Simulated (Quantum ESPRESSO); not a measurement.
# Angle-resolved view of the (211) face of fcc Al (16-atom slab), part 5 of 7

Wanted: the bands by layer, the work function or ionisation potential, and valence spectra of the (211) face of fcc Al (16-atom slab).

Quantum ESPRESSO 7.5; DFT, PBEsol, plane waves, ultrasoft GBRV pseudopotentials, scalar-relativistic.

So far, work function, upper face (eV): step 7 (planar potential and vacuum level) 4.19.

## (8) Projected DOS and spectra

projwfc.x splits the states by atom and shell, which the spectra need, since each shell has its own cross section.

projwfc.in reads:

```
&projwfc
  prefix = 'pes'
  outdir = './tmp'
  filpdos = 'pes'
  ngauss = 0
  degauss = 0.01102
  DeltaE = 0.05
  Emin = -28.15
  Emax = 13.85
/
```

The run is started by

```console
> OMP_NUM_THREADS=1 mpirun -n 4 projwfc.x -in projwfc.in > projwfc.out
```

Log:

```text
[banner, memory and clock lines left out]
Program PROJWFC v.7.5 starts

          URL

     ./tmp/pes.save/

     IMPORTANT: XC functional enforced from input :
     Exchange-correlation= PBESOL
                           (   1   4  10   8   0   0   0)
     Any further DFT definition will be discarded
     Please, verify this is what you really want

     negative rho (up, down):  4.148E-04 0.000E+00

     Gaussian broadening (read from input): ngauss,degauss=   0    0.011020

     Calling projwave ....
     one sub-group per band group will be used

     linear algebra parallelized on   4 procs

  Problem Sizes
  natomwfc =           64
  nx       =           32
  nbnd     =           41
  nkstot   =           81
  npwx     =         3958
  nkb      =          144

     Atomic states used for projection
     (read from pseudopotential files):

     state #   1: atom   1 (Al ), wfc  1 (l=0 m= 1)
     state #   2: atom   1 (Al ), wfc  2 (l=1 m= 1)
     state #   3: atom   1 (Al ), wfc  2 (l=1 m= 2)
     state #   4: atom   1 (Al ), wfc  2 (l=1 m= 3)
     state #   5: atom   2 (Al ), wfc  1 (l=0 m= 1)
     state #   6: atom   2 (Al ), wfc  2 (l=1 m= 1)
     state #   7: atom   2 (Al ), wfc  2 (l=1 m= 2)
     state #   8: atom   2 (Al ), wfc  2 (l=1 m= 3)
     state #   9: atom   3 (Al ), wfc  1 (l=0 m= 1)
     state #  10: atom   3 (Al ), wfc  2 (l=1 m= 1)
     state #  11: atom   3 (Al ), wfc  2 (l=1 m= 2)
     state #  12: atom   3 (Al ), wfc  2 (l=1 m= 3)
     state #  13: atom   4 (Al ), wfc  1 (l=0 m= 1)
     state #  14: atom   4 (Al ), wfc  2 (l=1 m= 1)
     state #  15: atom   4 (Al ), wfc  2 (l=1 m= 2)
     state #  16: atom   4 (Al ), wfc  2 (l=1 m= 3)
[...]
state #  57: atom  15 (Al ), wfc  1 (l=0 m= 1)
     state #  58: atom  15 (Al ), wfc  2 (l=1 m= 1)
     state #  59: atom  15 (Al ), wfc  2 (l=1 m= 2)
     state #  60: atom  15 (Al ), wfc  2 (l=1 m= 3)
     state #  61: atom  16 (Al ), wfc  1 (l=0 m= 1)
     state #  62: atom  16 (Al ), wfc  2 (l=1 m= 1)
     state #  63: atom  16 (Al ), wfc  2 (l=1 m= 2)
     state #  64: atom  16 (Al ), wfc  2 (l=1 m= 3)

 k =   0.0000000000  0.0000000000  0.0000000000
==== e(   1) =    -9.09433 eV ====
     psi = 0.100*[#  29]+0.100*[#  33]+0.095*[#  25]+0.095*[#  37]+0.079*[#  21]
          +0.079*[#  41]+0.066*[#  17]+0.066*[#  45]+0.050*[#  13]+0.050*[#  49]
          +0.027*[#   9]+0.027*[#  53]+0.019*[#   5]+0.019*[#  57]+0.011*[#   1]
          +0.011*[#  61]+0.010*[#  10]+0.010*[#  54]+0.009*[#   6]+0.009*[#  58]
          +0.009*[#  14]+0.009*[#  50]+0.007*[#   2]+0.007*[#  62]+0.007*[#  18]
          +0.007*[#  46]+0.005*[#  22]+0.005*[#  42]+0.001*[#  26]+0.001*[#  38]

    |psi|^2 = 0.994
==== e(   2) =    -8.50083 eV ====
     psi = 0.078*[#  13]+0.078*[#  49]+0.068*[#  17]+0.068*[#  45]+0.054*[#   9]
          +0.054*[#  53]+0.054*[#  30]+0.054*[#  34]+0.047*[#   5]+0.047*[#  57]
          +0.043*[#  26]+0.043*[#  38]+0.042*[#  21]+0.042*[#  41]+0.029*[#   1]
          +0.029*[#  61]+0.021*[#  25]+0.021*[#  37]+0.019*[#  22]+0.019*[#  42]
          +0.016*[#   2]+0.016*[#  62]+0.013*[#   6]+0.013*[#  58]+0.006*[#  10]
          +0.006*[#  18]+0.006*[#  46]+0.006*[#  54]+0.003*[#  29]+0.003*[#  33]

    |psi|^2 = 0.994
==== e(   3) =    -7.59019 eV ====
     psi = 0.066*[#  18]+0.066*[#  46]+0.062*[#   5]+0.062*[#  57]+0.061*[#  22]
          +0.061*[#  42]+0.049*[#   1]+0.049*[#  61]+0.048*[#   9]+0.048*[#  53]
          +0.042*[#  13]+0.042*[#  49]+0.039*[#  29]+0.039*[#  33]+0.038*[#  26]
          +0.038*[#  38]+0.037*[#  14]+0.037*[#  50]+0.016*[#  25]+0.016*[#  37]
          +0.015*[#   2]+0.015*[#  62]+0.009*[#  17]+0.009*[#  45]+0.006*[#  30]
          +0.006*[#  34]+0.003*[#   6]+0.003*[#  58]+0.001*[#   8]+0.001*[#  60]
          +0.001*[#  10]+0.001*[#  21]+0.001*[#  41]+0.001*[#  54]+0.001*[#   4]
          +0.001*[#  64]
    |psi|^2 = 0.994
==== e(   4) =    -6.41955 eV ====
     psi = 0.090*[#  14]+0.090*[#  50]+0.072*[#   1]+0.072*[#  61]+0.059*[#   5]
[...]
+0.002*[#  40]+0.002*[#  58]
    |psi|^2 = 0.994
==== e(   5) =    -6.12295 eV ====
     psi = 0.103*[#  32]+0.103*[#  36]+0.085*[#  24]+0.085*[#  44]+0.081*[#  25]
[...]
+0.002*[#  38]
    |psi|^2 = 0.994
==== e(   6) =    -6.08889 eV ====
     psi = 0.134*[#  28]+0.134*[#  40]+0.072*[#  29]+0.072*[#  33]+0.057*[#  16]
[...]
|psi|^2 = 0.994
==== e(   7) =    -5.54339 eV ====
     psi = 0.085*[#  20]+0.084*[#  48]+0.070*[#  12]+0.070*[#  56]+0.061*[#  13]
[...]
|psi|^2 = 0.994
==== e(   8) =    -5.47582 eV ====
     psi = 0.117*[#  16]+0.117*[#  52]+0.048*[#   9]+0.048*[#  53]+0.047*[#  21]
[...]
|psi|^2 = 0.995
==== e(   9) =    -5.03257 eV ====
     psi = 0.113*[#   1]+0.113*[#  61]+0.076*[#  14]+0.076*[#  50]+0.042*[#  17]
[...]
+0.004*[#  37]+0.004*[#  46]+0.002*[#  28]+0.002*[#  40]
    |psi|^2 = 0.994
==== e(  10) =    -4.50655 eV ====
     psi = 0.076*[#   9]+0.076*[#  53]+0.076*[#  16]+0.076*[#  52]+0.061*[#  22]
[...]
+0.001*[#  44]
    |psi|^2 = 0.994
==== e(  11) =    -4.49367 eV ====
     psi = 0.093*[#  26]+0.093*[#  38]+0.069*[#   5]+0.069*[#  57]+0.060*[#  12]
[...]
|psi|^2 = 0.993
==== e(  12) =    -3.73066 eV ====
     psi = 0.108*[#   1]+0.108*[#  61]+0.053*[#  18]+0.053*[#  46]+0.050*[#   8]
[...]
+0.003*[#  36]+0.002*[#   2]+0.002*[#  62]
    |psi|^2 = 0.994
==== e(  13) =    -3.20159 eV ====
     psi = 0.069*[#  28]+0.069*[#  40]+0.066*[#   9]+0.066*[#  53]+0.062*[#   4]
[...]
|psi|^2 = 0.988
==== e(  14) =    -2.86060 eV ====
     psi = 0.083*[#  25]+0.083*[#  37]+0.063*[#   5]+0.063*[#  57]+0.052*[#   6]
[...]
+0.003*[#  26]+0.003*[#  38]+0.001*[#  28]+0.001*[#  40]
    |psi|^2 = 0.986
==== e(  15) =    -2.13797 eV ====
     psi = 0.092*[#   1]+0.092*[#  61]+0.044*[#  20]+0.044*[#  48]+0.042*[#   8]
[...]
+0.001*[#  12]+0.001*[#  56]
    |psi|^2 = 0.988
==== e(  16) =    -1.46700 eV ====
     psi = 0.093*[#   4]+0.093*[#  64]+0.089*[#  10]+0.089*[#  54]+0.054*[#  22]
[...]
+0.002*[#  49]+0.002*[#  12]+0.002*[#  56]+0.001*[#  14]
    |psi|^2 = 0.971
[...]
+0.002*[#  24]+0.002*[#  44]+0.001*[#  21]+0.001*[#  41]
[...]
+0.001*[#  24]+0.001*[#  44]+0.001*[#  25]+0.001*[#  37]
[...]
+0.002*[#  56]
[...]
+0.001*[#  16]+0.001*[#  52]
[...]
+0.001*[#  12]+0.001*[#  56]
[...]
+0.001*[#  46]
[...]
+0.001*[#  54]
[...]
+0.003*[#  60]+0.001*[#  10]+0.001*[#  54]
[...]
+0.001*[#  22]+0.001*[#  42]
[...]
+0.001*[#  38]
[...]
+0.001*[#  61]+0.001*[#   2]+0.001*[#  62]
[...]
+0.001*[#  46]
[...]
+0.001*[#  25]+0.001*[#  37]
[...]
+0.001*[#  28]+0.001*[#  40]
[...]
+0.001*[#  53]
[...]
+0.003*[#  60]+0.003*[#  30]+0.003*[#  34]
[...]
+0.003*[#   5]+0.003*[#  57]+0.002*[#  13]+0.002*[#  49]
[...]
+0.003*[#  46]+0.002*[#   5]+0.002*[#  57]
[...]
+0.001*[#  48]
[...]
+0.002*[#  34]+0.001*[#  22]+0.001*[#  42]
[...]
k =   0.0000000000  0.0255155154  0.0000000000
[...]
+0.001*[#  44]
[...]
+0.001*[#  12]+0.001*[#  16]+0.001*[#  56]
[...]
+0.001*[#  64]+0.001*[#  12]+0.001*[#  56]
[...]
+0.002*[#  62]+0.002*[#   6]+0.002*[#  58]
[...]
+0.001*[#  42]
[...]
+0.003*[#  61]
[...]
+0.001*[#   2]+0.001*[#   5]+0.001*[#  57]+0.001*[#  62]
[...]
+0.002*[#  62]+0.001*[#  18]+0.001*[#  46]
[...]
+0.003*[#  62]+0.002*[#  26]+0.002*[#  38]
[...]
+0.002*[#  62]+0.001*[#  21]+0.001*[#  41]
[...]
+0.003*[#   2]+0.003*[#  62]+0.002*[#  10]+0.002*[#  54]
[...]
+0.001*[#  45]+0.001*[#   2]+0.001*[#  62]
[...]
+0.005*[#  48]+0.005*[#  14]+0.005*[#  50]
[...]
+0.004*[#  42]
[...]
+0.003*[#  50]+0.003*[#  58]+0.002*[#  28]+0.002*[#  40]
[...]
+0.002*[#  40]+0.001*[#  12]+0.001*[#  56]
[...]
+0.002*[#  37]+0.001*[#  13]+0.001*[#  49]
[...]
+0.002*[#  44]
[...]
+0.001*[#  24]+0.001*[#  44]
[...]
+0.001*[#  52]
[...]
+0.002*[#   1]+0.002*[#  61]+0.001*[#  30]+0.001*[#  34]
[...]
+0.003*[#  20]+0.003*[#  48]
[...]
+0.002*[#  36]+0.002*[#  60]
[...]
+0.001*[#  29]+0.001*[#  33]
[...]
+0.002*[#  17]+0.002*[#  45]+0.001*[#   6]+0.001*[#  58]
[...]
+0.003*[#  38]+0.003*[#  61]+0.001*[#  25]+0.001*[#  37]
[...]
+0.001*[#  56]+0.001*[#  53]+0.001*[#  30]+0.001*[#  34]
[...]
+0.004*[#   1]+0.004*[#  61]+0.002*[#  17]+0.002*[#  45]
[...]
k =   0.0000000000  0.0510310309  0.0000000000
[...]
+0.001*[#  26]+0.001*[#  38]+0.001*[#   8]+0.001*[#  60]
[...]
+0.001*[#   4]+0.001*[#  64]
[...]
+0.004*[#   2]+0.004*[#  62]+0.002*[#   4]+0.002*[#  64]
[...]
+0.004*[#  49]+0.004*[#  28]+0.004*[#  40]
[...]
+0.001*[#   9]+0.001*[#  53]
[...]
+0.002*[#  61]+0.002*[#  24]+0.002*[#  44]
[...]
+0.001*[#  20]+0.001*[#  48]
[...]
+0.002*[#   6]+0.002*[#  58]
[...]
+0.003*[#  33]+0.003*[#  44]+0.001*[#  30]+0.001*[#  34]
[...]
+0.002*[#  28]+0.002*[#  40]+0.002*[#  56]
[...]
+0.003*[#  18]+0.003*[#  46]+0.002*[#  21]+0.002*[#  41]
[...]
+0.002*[#  38]+0.001*[#  28]+0.001*[#  40]
[...]
+0.001*[#  48]
[...]
+0.001*[#  37]+0.001*[#  16]+0.001*[#  52]
[...]
+0.002*[#  58]+0.002*[#  61]
[...]
+0.002*[#  16]+0.002*[#  52]+0.001*[#   9]+0.001*[#  53]
[...]
+0.001*[#   9]+0.001*[#  53]
[...]
+0.003*[#  61]+0.001*[#  25]+0.001*[#  37]
[...]
k =   0.0000000000  0.0765465463  0.0000000000
[...]
+0.002*[#   8]+0.002*[#  60]+0.001*[#  26]+0.001*[#  38]
[...]
+0.002*[#   4]+0.002*[#  64]+0.002*[#  28]+0.002*[#  40]
[...]
+0.054*[#  42]+0.049*[#   1]+0.049*[#  61]+0.
[... cut ...]

[...]
+0.001*[#  52]
[...]
+0.001*[#  52]
[...]
k =  -0.5000000000 -0.2551551550  0.0000000000
[...]
+0.001*[#  57]
[...]
+0.001*[#  25]+0.001*[#  31]
[...]
+0.001*[#  43]+0.001*[#  53]
[...]
+0.001*[#  38]
[...]
+0.001*[#  42]
[...]
+0.001*[#  43]
[...]
+0.001*[#  63]+0.001*[#   9]
[...]
+0.001*[#  29]
[...]
+0.002*[#  41]+0.002*[#  57]+0.001*[#  35]+0.001*[#  47]
[...]
psi = 0.123*[#   1]+0.105*[#  25]+0.084*[#   9]+0.078*[#  63]+0.067*[#  50]
[...]
+0.002*[#   5]+0.002*[#  21]+0.001*[#  19]+0.001*[#  31]
    |psi|^2 = 0.986
==== e(  15) =    -0.88394 eV ====
     psi = 0.081*[#   7]+0.067*[#  55]+0.054*[#  57]+0.043*[#  34]+0.041*[#  59]
[...]
+0.001*[#  58]+0.001*[#   2]+0.001*[#  48]
    |psi|^2 = 0.986
==== e(  16) =    -0.88394 eV ====
     psi = 0.081*[#  59]+0.067*[#  11]+0.054*[#   5]+0.043*[#  30]+0.041*[#   7]
[...]
+0.001*[#  20]+0.001*[#  52]+0.001*[#  62]
    |psi|^2 = 0.986
==== e(  17) =    -0.14735 eV ====
     psi = 0.154*[#  61]+0.122*[#  38]+0.110*[#   3]+0.055*[#  21]+0.055*[#  29]
[...]
|psi|^2 = 0.982
==== e(  18) =    -0.14734 eV ====
     psi = 0.154*[#   1]+0.122*[#  26]+0.110*[#  63]+0.055*[#  41]+0.055*[#  33]
[...]
|psi|^2 = 0.982
==== e(  19) =     0.38940 eV ====
     psi = 0.097*[#  31]+0.065*[#  47]+0.060*[#  23]+0.056*[#   7]+0.056*[#  55]
[...]
+0.002*[#  13]+0.001*[#  46]
    |psi|^2 = 0.986
==== e(  20) =     0.38940 eV ====
     psi = 0.097*[#  35]+0.065*[#  19]+0.060*[#  43]+0.056*[#  11]+0.056*[#  59]
[...]
+0.005*[#  53]+0.005*[#  38]+0.005*[#   1]+0.005*[#   4]+0.005*[#  52]
          +0.004*[#  63]+0.004*[#  13]+0.004*[#  58]+0.003*[#  12]+0.003*[#  25]
          +0.003*[#  46]+0.003*[#  42]+0.002*[#  17]+0.002*[#  34]+0.002*[#  41]
          +0.002*[#  62]+0.002*[#   9]+0.002*[#  29]+0.002*[#  50]+0.002*[#  26]
          +0.002*[#  49]+0.001*[#  18]
    |psi|^2 = 0.986
==== e(  21) =     1.04454 eV ====
     psi = 0.083*[#  40]+0.070*[#  48]+0.069*[#  21]+0.065*[#  29]+0.064*[#  16]
          +0.060*[#  24]+0.060*[#  45]+0.059*[#  32]+0.053*[#   5]+0.044*[#   3]
          +0.043*[#  64]+0.039*[#  54]+0.037*[#  59]+0.029*[#  56]+0.023*[#  53]
          +0.023*[#  27]+0.021*[#  11]+0.021*[#   8]+0.021*[#  19]+0.020*[#  30]
          +0.015*[#   6]+0.014*[#  37]+0.011*[#  22]+0.010*[#  51]+0.006*[#  38]
          +0.005*[#  13]+0.003*[#  43]+0.001*[#  61]+0.001*[#  35]
    |psi|^2 = 0.974
==== e(  22) =     1.04455 eV ====
     psi = 0.083*[#  28]+0.070
```

The job ended after 6.6 s (4 MPI ranks of Arm Neoverse V1, shared host).

Numbers from this step:

```yaml
share_of_occupied_states_in_no_projected_shell: 0.0151 of the occupied states in the window
dos_at_the_fermi_level: 6.486 states/eV/cell
```

The DOS has structure finer than the step of the table below, so its rows give means over 0.25 eV, whole bins alone (the curve runs from -11.4 to 2.13 eV). Peaks (eV: height): total -4.572: 5.61, -2.572: 6.85, -1.072: 7.72, -0.472: 7.55, 0.428: 7.8, 1.428: 8.58, 2.028: 8.65; Al 3p -2.572: 4.92, -1.072: 5.22, -0.472: 5.10, 0.428: 5.28, 1.428: 5.51, 2.028: 5.62; Al 3s -4.572: 1.95, -3.872: 1.93, -2.072: 1.85, -1.072: 2.28, -0.572: 2.22, 1.428: 2.40, 2.028: 2.22.

Table of DOS by E, zero at the Fermi level; means over each step; values in states/eV/cell:

| E (eV) | total | Al 3p | Al 3s |
| --- | --- | --- | --- |
| -11.00 | 0.298 | 0.0526 | 0.244 |
| -10.75 | 0.797 | 0.208 | 0.584 |
| -10.50 | 0.967 | 0.350 | 0.612 |
| -10.25 | 1.57 | 0.661 | 0.903 |
| -10.00 | 1.66 | 0.781 | 0.873 |
| -9.75 | 1.81 | 0.947 | 0.853 |
| -9.50 | 1.91 | 1.03 | 0.862 |
| -9.25 | 2.61 | 1.46 | 1.13 |
| -9.00 | 2.56 | 1.50 | 1.05 |
| -8.75 | 2.44 | 1.47 | 0.953 |
| -8.50 | 2.67 | 1.65 | 1.00 |
| -8.25 | 3.29 | 2.03 | 1.24 |
| -8.00 | 3.03 | 1.88 | 1.13 |
| -7.75 | 3.61 | 2.28 | 1.31 |
| -7.50 | 3.55 | 2.28 | 1.25 |
| -7.25 | 3.21 | 2.07 | 1.12 |
| -7.00 | 3.73 | 2.40 | 1.30 |
| -6.75 | 3.91 | 2.52 | 1.37 |
| -6.50 | 4.19 | 2.70 | 1.47 |
| -6.25 | 4.17 | 2.69 | 1.46 |
| -6.00 | 4.54 | 2.97 | 1.55 |
| -5.75 | 4.33 | 2.85 | 1.45 |
| -5.50 | 4.05 | 2.62 | 1.40 |
| -5.25 | 4.57 | 2.93 | 1.60 |
| -5.00 | 4.90 | 3.12 | 1.74 |
| -4.75 | 5.31 | 3.41 | 1.86 |
| -4.50 | 5.34 | 3.43 | 1.85 |
| -4.25 | 4.73 | 3.11 | 1.58 |
| -4.00 | 5.36 | 3.58 | 1.72 |
| -3.75 | 5.57 | 3.81 | 1.70 |
| -3.50 | 5.50 | 3.77 | 1.66 |
| -3.25 | 5.81 | 4.07 | 1.66 |
| -3.00 | 5.87 | 4.17 | 1.62 |
| -2.75 | 6.39 | 4.60 | 1.70 |
| -2.50 | 6.32 | 4.56 | 1.67 |
| -2.25 | 6.07 | 4.35 | 1.61 |
| -2.00 | 6.29 | 4.47 | 1.71 |
| -1.75 | 5.68 | 4.11 | 1.45 |
| -1.50 | 5.91 | 4.17 | 1.61 |
| -1.25 | 7.04 | 4.86 | 1.99 |
| -1.00 | 7.25 | 4.91 | 2.12 |
| -0.75 | 6.42 | 4.23 | 1.96 |
| -0.50 | 7.25 | 4.87 | 2.11 |
| -0.25 | 6.32 | 4.36 | 1.71 |
| 0.00 | 6.46 | 4.40 | 1.76 |
| 0.25 | 7.05 | 4.72 | 1.96 |
| 0.50 | 7.60 | 5.06 | 2.11 |
| 0.75 | 7.03 | 4.52 | 2.08 |
| 1.00 | 7.65 | 5.02 | 2.12 |
| 1.25 | 7.62 | 4.98 | 2.09 |
| 1.50 | 8.21 | 5.34 | 2.22 |
| 1.75 | 7.43 | 4.91 | 1.89 |
| 2.00 | 8.38 | 5.47 | 2.14 |

This run's widths, added to any smearing of the DOS itself: Gaussian 0.3 eV, Lorentzian 0.05 eV plus 0.05 an eV of depth. Intensity against binding energy, zero at the Fermi level; values in % of the maximum within 13 eV:

| binding energy (eV) | 21.2 eV | 60 eV | 1486.7 eV | 8047.8 eV |
| --- | --- | --- | --- | --- |
| -1.0 | 1.57 | 1.51 | 1.58 | 1.59 |
| -0.5 | 2.90 | 2.83 | 2.91 | 2.91 |
| 0.0 | 45.1 | 45.9 | 45.0 | 44.7 |
| 0.5 | 97.0 | 95.5 | 97.3 | 97.4 |
| 1.0 | 98.9 | 97.9 | 99.1 | 99.2 |
| 1.5 | 83.0 | 86.0 | 82.0 | 80.9 |
| 2.0 | 82.2 | 84.1 | 81.5 | 80.1 |
| 2.5 | 82.7 | 84.5 | 81.9 | 80.4 |
| 3.0 | 80.9 | 80.5 | 80.4 | 79.5 |
| 3.5 | 79.8 | 75.6 | 80.1 | 80.3 |
| 4.0 | 79.1 | 71.9 | 79.9 | 81.0 |
| 4.5 | 80.9 | 71.4 | 81.9 | 83.8 |
| 5.0 | 76.8 | 66.5 | 78.2 | 80.4 |
| 5.5 | 67.8 | 58.6 | 69.0 | 70.7 |
| 6.0 | 67.5 | 58.4 | 68.5 | 70.1 |
| 6.5 | 64.0 | 54.5 | 65.1 | 66.9 |
| 7.0 | 57.7 | 48.7 | 58.9 | 60.6 |
| 7.5 | 54.2 | 45.0 | 55.6 | 57.4 |
| 8.0 | 51.3 | 41.6 | 52.8 | 54.8 |
| 8.5 | 45.6 | 35.8 | 47.3 | 49.4 |
| 9.0 | 42.2 | 31.7 | 44.2 | 46.7 |
| 9.5 | 37.0 | 26.1 | 39.2 | 41.9 |
| 10.0 | 31.6 | 20.5 | 34.0 | 36.9 |
| 10.5 | 23.3 | 13.8 | 25.6 | 28.2 |
| 11.0 | 12.2 | 6.89 | 13.5 | 15.0 |

Maxima picked by a test of local sharpness, so broad peaks and shoulders can be missing; peaks within 0.45 eV of a curve's cut are left out. Valence peaks, by row:

| photon energy (eV) | binding energy (eV) | height (% of the maximum within 13 eV) | main shell | its share (%) |
| --- | --- | --- | --- | --- |
| 21.2 | 5.947 | 67.62 | Al 3s | 82.05 |
| 21.2 | 4.597 | 81.7 | Al 3s | 82.15 |
| 21.2 | 3.847 | 80.48 | Al 3s | 79.91 |
| 21.2 | 2.647 | 84.1 | Al 3s | 76.2 |
| 21.2 | 2.097 | 83.44 | Al 3s | 76.39 |
| 21.2 | 1.097 | 100 | Al 3s | 77.99 |
| 21.2 | 0.5469 | 98.14 | Al 3s | 78.5 |
| 60 | 5.897 | 58.79 | Al 3p | 50.95 |
| 60 | 4.597 | 71.91 | Al 3p | 51.23 |
| 60 | 2.647 | 85.58 | Al 3p | 61.07 |
| 60 | 2.097 | 84.96 | Al 3p | 61.17 |
| 60 | 1.097 | 100 | Al 3p | 60.2 |
| 60 | 0.5469 | 95.96 | Al 3p | 59.65 |
| 1487 | 5.947 | 68.61 | Al 3s | 87.72 |
| 1487 | 4.647 | 82.85 | Al 3s | 87.89 |
| 1487 | 3.847 | 81.15 | Al 3s | 86.27 |
| 1487 | 3.347 | 80.55 | Al 3s | 85.17 |
| 1487 | 2.647 | 83.29 | Al 3s | 83.55 |
| 1487 | 2.097 | 82.72 | Al 3s | 83.73 |
| 1487 | 1.047 | 100 | Al 3s | 85.2 |
| 1487 | 0.5469 | 98.63 | Al 3s | 85.49 |
| 8048 | 7.597 | 57.61 | Al 3s | 98.22 |
| 8048 | 5.947 | 70.21 | Al 3s | 98.09 |
| 8048 | 4.647 | 84.9 | Al 3s | 98.12 |
| 8048 | 3.847 | 81.95 | Al 3s | 97.84 |
| 8048 | 2.647 | 81.82 | Al 3s | 97.34 |
| 8048 | 2.097 | 81.42 | Al 3s | 97.38 |
| 8048 | 1.047 | 100 | Al 3s | 97.66 |
| 8048 | 0.5969 | 99.14 | Al 3s | 97.74 |

(Continued in part 6 of 7.)

[Logs are printed without paths, hosts, clocks, repeated set-up lines and the standing remarks that a program may print on its own settings, such as how far it seeks lower states.]

[Hosts, paths, dates, database ids (printed as entryN), source tags and the programs' standing remarks are cut or masked in the printed files.]

[Maps of the electrostatic potential energy from the unnamed code leave out the sawtooth potential of an applied field or a dipole correction, so their vacuum need not be flat; work functions include it.]
